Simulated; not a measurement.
# Fe_B in BP (F-43m), charge 0, part 2 of 2

One charge state (0) of a substitutional impurity in BP (F-43m), run in a cell of 54 host atoms with 1 B taken out and 1 Fe put in.

Plane-wave PAW DFT, r2SCAN; relaxation and single points of a defect supercell.

So far: The starting structure; Geometry, r2SCAN.

## (3) Single point on the relaxed structure

Level of this step: plane-wave PAW DFT, r2SCAN; single point of a neutral defect supercell on the structure relaxed with r2SCAN; PAW set soft_1.

This run also reports how far each state near the gap is spread, and the spin density at the nuclei.

File q0_M1.point/input.yaml:

```yaml
crystal:
  checkpoint: "../q0_M1.relax.run"
  host: checkpoint
basis:
  ecutwfc: 500
  xc_grid: 2
hamiltonian:
  xc: r2scan
  pseudopotentials: { kind: paw, paw: { folder: soft_1 } }
kpoints:
  mp_grid: { grid: [2, 2, 2], shift: [0.5, 0.5, 0.5] }
magnetization:
  spin_polarized: true
  initial_magnetization: 1
  spin_locking: { lock_magnetization: hard }
scf:
  occupations: { method: fixed }
  max_iter: 100
output:
  forces: true
  eigenvalues: true
  charged_corrections:
    epsilon: 9.31
    static_epsilon: 9.42
    defect_position: [0.666667, 0.333333, 0.666667]
  eigenstates: { localisation: true }
  populations: true
  efg: {}
checkpoint:
  read: "../q0_M1.relax.run"
  write: "../q0_M1.point.run"
  compress: false
  write_wavefunctions: false
  write_every: 100000
```

Launch:

```console
$ dft run input.yaml --threads 4 --pin off --max-ram 7536MiB --backend cpu --events-out ev --progress --plain --runs-dir out
```

Numbers of over 12 decimals in the logs are rounded to 6 here.

The log of the run:

```text
[...]
crystal.checkpoint: the structure is that of <dir>, a `relax` run, at its step 5: its result, under r2scan at a charge of 0 e; 54 atoms read, 1 with a starting moment; crystal.structure_sha256 for this input is
[...]
Crystal: 54 atoms, lattice volume = 630.129 Å³
Basis set: ecut = 500 eV, 16049 PW (Γ), exchange–correlation on 144×144×144 points (8 copies of the dense FFT grid, shifted against one another)
Bands: 169, of which v1, the nominal top of the filled ones, is band 115 counted from 1 (114 counted from 0)
Symmetry: 1 space group operations
[...]
k-points: 4 of 8 (time reversal used)
[...]
Stability of the state it starts from, as read at its close in the collinear treatment: not read, because the mixer in use, unlike msr1, does not test its closes by its own steps (another_mixer); its run was given moments
Starting moments: Σ|m| = 1 μB on 1 of 54 sites; this step starts from the density that it was given
[...]
SCF iter   2: F=-29076.848385 eV  HF=-29076.848385 eV  |F-HF|=1.74e-8  |Δ(HF+E_count)|=   8.22e-9  Δρ=3.79e-7 (↑3.16e-7 ↓3.79e-7)  dr2=5.84e-10  dr2_τ=9.93e-12  dr2_m=5.45e-10  M=1.000 μB ∫|m|=1.388 μB  ethr=1.00e-12  ⟨swp⟩=1.0  Hψ=3274  notcnv=0
SCF 1 converged in 2 iterations: F = -29076.848385 eV  dr2 = 5.84e-10
[...]
this state was not tested for a lower state beside it, because the mixer in use, unlike msr1, does not test its closes by its own steps (another_mixer; see scf.mixing.algorithm and scf.lower_state_search)
SCF converged after 2 iterations
Magnetization: 1.0000 μB (115.0000 up, 114.0000 down)
Absolute magnetization: 1.3926 μB (∫|ρ↑−ρ↓|, with the PAW one-centre terms)
[...]
Per-site moments (μB) at R_I (Å): [(9.670865837252945e-5, 0.809167), (0.000151009, 0.803814), (0.000139043, 0.809365), [... 51 left out ...]
Free energy (F): -29076.848385 eV
[...]
Internal energy: -29076.848385 eV  (E = F + TS)
E sigma→0 (E₀):  -29076.848385 eV
Fermi energy:    10.346589 (↑ 10.346589, ↓ 9.170099) eV
[...]
--- Forces (eV/Å), atoms counted from 1 ---
  atom   1  B     -0.00290276     0.00089175    -0.00115434
  atom   2  P     -0.00163262    -0.00029479     0.00235844
  [... 8 atoms left out ...]
  atom  11  B     -0.00395411    -0.00005190     0.00028521
  [... 10 atoms left out ...]
  atom  22  P      0.00544130     0.00303537    -0.00328718
  [... 1 atom left out ...]
  atom  24  P     -0.00326015    -0.00548639     0.00144829
  [... 3 atoms left out ...]
  atom  28  P      0.00367410    -0.00013318    -0.00038098
  atom  29  B     -0.00663187     0.00078649    -0.00014781
  [... 10 atoms left out ...]
  atom  40  P     -0.00027410     0.00519378     0.00162741
  atom  41  B      0.00095801    -0.00477714     0.00040470
  [... 3 atoms left out ...]
  atom  45  B      0.00111836     0.00085769    -0.00038953
  [... 1 atom left out ...]
  atom  47  Fe    -0.00402746    -0.00076453     0.00181497
  [... 5 atoms left out ...]
  atom  53  B      0.00065391    -0.00299873     0.00035159
  [... 1 atom left out ...]
  max |Σ_I F_I| component: 2.35e-3 eV/Å
--- PAW observables at the nuclei: V_zz in 10²¹ V/m², potentials from the cell's mean, atoms counted from 1 ---
  [... 20 lines on atoms farther from the defect left out ...]
  atom  11  B  V_zz =    +0.060399   η = 0.1375   by run symmetry: allowed
            electrostatic potential = -326.096502 V   contact ρ = 485.157746 e/Å³   contact ρ_s (e/Å³): all electrons +0.018971, valence +0.016666
  [... 20 lines on atoms farther from the defect left out ...]
  atom  22  P  V_zz =    -2.634846   η = 0.0060   by run symmetry: allowed
[...]
atom  24  P  V_zz =    -3.065932   η = 0.1161   by run symmetry: allowed
[...]
atom  28  P  V_zz =    -3.055868   η = 0.1198   by run symmetry: allowed
[...]
atom  29  B  V_zz =    +0.037128   η = 0.0784   by run symmetry: allowed
[...]
atom  40  P  V_zz =    -3.050963   η = 0.1215   by run symmetry: allowed
[...]
atom  41  B  V_zz =    +0.036743   η = 0.1048   by run symmetry: allowed
[...]
atom  45  B  V_zz =    +0.035751   η = 0.1680   by run symmetry: allowed
[...]
atom  47  Fe V_zz =    +1.578546   η = 0.0215   by run symmetry: allowed
[...]
atom  53  B  V_zz =    +0.060352   η = 0.1375   by run symmetry: allowed
[...]
--- Band table (eV; the first three rows and the last of 8) ---
[...]
[... further k-points left out ...]
--- Löwdin populations: 54 sites ---
  site symbol       q [e]    m [muB]
     0      B      3.6343     0.0002
     1      P      4.2796     0.0047
  [... 8 atoms left out ...]
    10      B      3.6511     0.0017
  [... 10 atoms left out ...]
    21      P      4.4861    -0.0189
  [... 1 atom left out ...]
    23      P      4.5050    -0.0088
  [... 3 atoms left out ...]
    27      P      4.5047    -0.0095
    28      B      3.6505     0.0037
  [... 10 atoms left out ...]
    39      P      4.5046    -0.0098
    40      B      3.6506     0.0038
  [... 3 atoms left out ...]
    44      B      3.6507     0.0038
  [... 1 atom left out ...]
    46     Fe     15.6372     0.9504
  [... 5 atoms left out ...]
    52      B      3.6511     0.0017
  [... 1 atom left out ...]
  spilling = 0.008611 (of n_electrons = 229.000000)
```

The job ended after 1.9 min (4 threads of Arm Neoverse N1, shared host; peak memory 3.1 GiB).

States next to the filling edge at the first k-point, on the run's own zero (eigenstates.tsv). The participation number counts the atoms that a state is spread over, of 54; bands count from 0.

| spin | band | energy (eV) | occupation | participation | largest share on | share |
| --- | --- | --- | --- | --- | --- | --- |
| down | 108 | 8.194 | 1.00 | 35.3 | Fe47 | 0.11 |
| down | 109 | 8.338 | 1.00 | 45.6 | Fe47 | 0.07 |
| down | 110 | 8.906 | 1.00 | 2.7 | Fe47 | 0.61 |
| down | 111 | 8.907 | 1.00 | 2.7 | Fe47 | 0.61 |
| down | 112 | 9.024 | 1.00 | 32.3 | Fe47 | 0.12 |
| down | 113 | 9.024 | 1.00 | 32.1 | Fe47 | 0.12 |
| down | 114 | 10.863 | 0.00 | 6.1 | Fe47 | 0.38 |
| down | 115 | 11.368 | 0.00 | 39.5 | Fe47 | 0.09 |
| down | 116 | 11.368 | 0.00 | 41.3 | Fe47 | 0.08 |
| down | 117 | 11.406 | 0.00 | 9.8 | Fe47 | 0.29 |
| down | 118 | 11.407 | 0.00 | 9.4 | Fe47 | 0.29 |
| up | 109 | 8.263 | 1.00 | 46.7 | Fe47 | 0.04 |
| up | 110 | 8.539 | 1.00 | 2.8 | Fe47 | 0.59 |
| up | 111 | 8.539 | 1.00 | 2.8 | Fe47 | 0.59 |
| up | 112 | 8.921 | 1.00 | 44.1 | Fe47 | 0.05 |
| up | 113 | 8.921 | 1.00 | 44.1 | Fe47 | 0.05 |
| up | 114 | 10.347 | 1.00 | 5.9 | Fe47 | 0.37 |
| up | 115 | 10.819 | 0.00 | 7.1 | Fe47 | 0.32 |
| up | 116 | 10.823 | 0.00 | 7.1 | Fe47 | 0.32 |
| up | 117 | 11.369 | 0.00 | 51.6 | P16 | 0.03 |
| up | 118 | 11.369 | 0.00 | 51.6 | P32 | 0.03 |
| up | 119 | 11.383 | 0.00 | 51.1 | P14 | 0.03 |

Under r2SCAN at the first k-point of a 2×2×2 shifted mesh, the highest filled state is spin up, spread over 6 of 54 atoms, and the lowest empty one, 0.47 eV above it, is spin up, spread over 7 of 54 atoms.

Löwdin populations of the atoms near the centre, and their excess over far atoms of the same element, which can also hold differences between inequivalent host sites (the log counts sites from 0):

```
atom  distance from the centre (Å)  electrons  excess
Fe47                          0.02     15.637       -
 P22                          2.08      4.486   0.197
 P40                          2.09      4.505   0.216
 P28                          2.10      4.505   0.216
 P24                          2.10      4.505   0.216
 B41                          3.23      3.651   0.016
 B11                          3.23      3.651   0.017
 B45                          3.23      3.651   0.016
```

The largest moments in the atoms' spheres: Fe47 0.83, P40 -0.01, P28 -0.01, P24 -0.01, P22 -0.01, B45 0.00 μB.

Contact couplings A = (2/3) μ0 ge μB gN μN ρs / (2S h), for each element's most abundant magnetic isotope:

```
atom  isotope  distance from the centre (Å)  contact spin density (e/Å³)  A (MHz)
 P32      31P                          4.94                        0.294     79.0
  P2      31P                          4.94                        0.294     78.8
 P16      31P                          4.94                        0.293     78.6
 P22      31P                          2.08                       -0.249    -66.9
 P40      31P                          2.09                       -0.217    -58.2
 P28      31P                          2.10                       -0.216    -58.1
 P24      31P                          2.10                       -0.215    -57.7
 P20      31P                          4.94                        0.141     37.8
 P34      31P                          4.94                        0.139     37.3
  P4      31P                          4.94                        0.138     37.1
```

From the caveats of place-levels on the r2SCAN run of this state at a 2×2×2 shifted mesh, each cut to its opening words:

- charge 0 (1 μB): flagged: stability check not made

## (4) Summary of results

```yaml
charge: 0
total_moment: 1.00 μB, locked in the input
energy_gained_in_the_first_finished_relaxation_of_this_state_as_set_up: 2.27 eV, from the randomly displaced start
largest_displacement_from_the_ideal_sites: 0.13 Å
neighbours_of_fe47: P 2.09, P 2.09, P 2.09, P 2.09, B 3.21, B 3.21, B 3.21, B 3.23, B 3.23, B 3.23, B 3.23, B 3.23, B 3.23, B 3.24 Å
move_of_fe47_off_its_site: 0.02 Å
highest_filled_state_at_the_first_k_point: spin up, spread over 6 of 54 atoms
lowest_empty_state_at_the_first_k_point: 0.47 eV above it, spin up, spread over 7 of 54 atoms
largest_moment_in_an_atom_s_sphere: 0.83 μB on Fe47
largest_contact_hyperfine_coupling: 79 MHz (31P, P32)
```

What this shows: At charge 0 the cell relaxes by 2.27 eV from its start (a figure that depends in part on that start) in its first finished relaxation; after the last one (r2SCAN) atoms stand up to 0.13 Å from the ideal sites; at the first k-point the highest filled state is spread over 6 of 54 atoms and the lowest empty one lies 0.47 eV above it. place-levels (r2SCAN) holds charge 0 at 1 μB (lowest), 3 μB (0.68 eV over the lowest) and 5 μB (1.03 eV over the lowest), and puts (+1/0) at 0.36 eV and (0/−1) at 1.29 eV above the valence top, with a gap of 1.41 eV. The energy fell by 2.267 eV from the randomly displaced start; against the sites as typed, P24 ends farthest off, by 0.13 Å, once the mean shift is taken out. Keep in mind: r2SCAN makes the gap too small and tends to spread out bound carriers.

[Logs are printed without paths, hosts, clocks, repeated set-up lines and the standing remarks that a program may print on its own settings, such as how far it seeks lower states.]

[Hosts, paths, dates, database ids (printed as entryN), source tags and the programs' standing remarks are cut or masked in the printed files.]

[A defect's name tells the site on which it was built; relaxed atoms can leave that site.]

[For some hosts the program warned that the k-mesh of the response run may be too coarse for force constants and the static dielectric constant; such warnings are not shown here.]
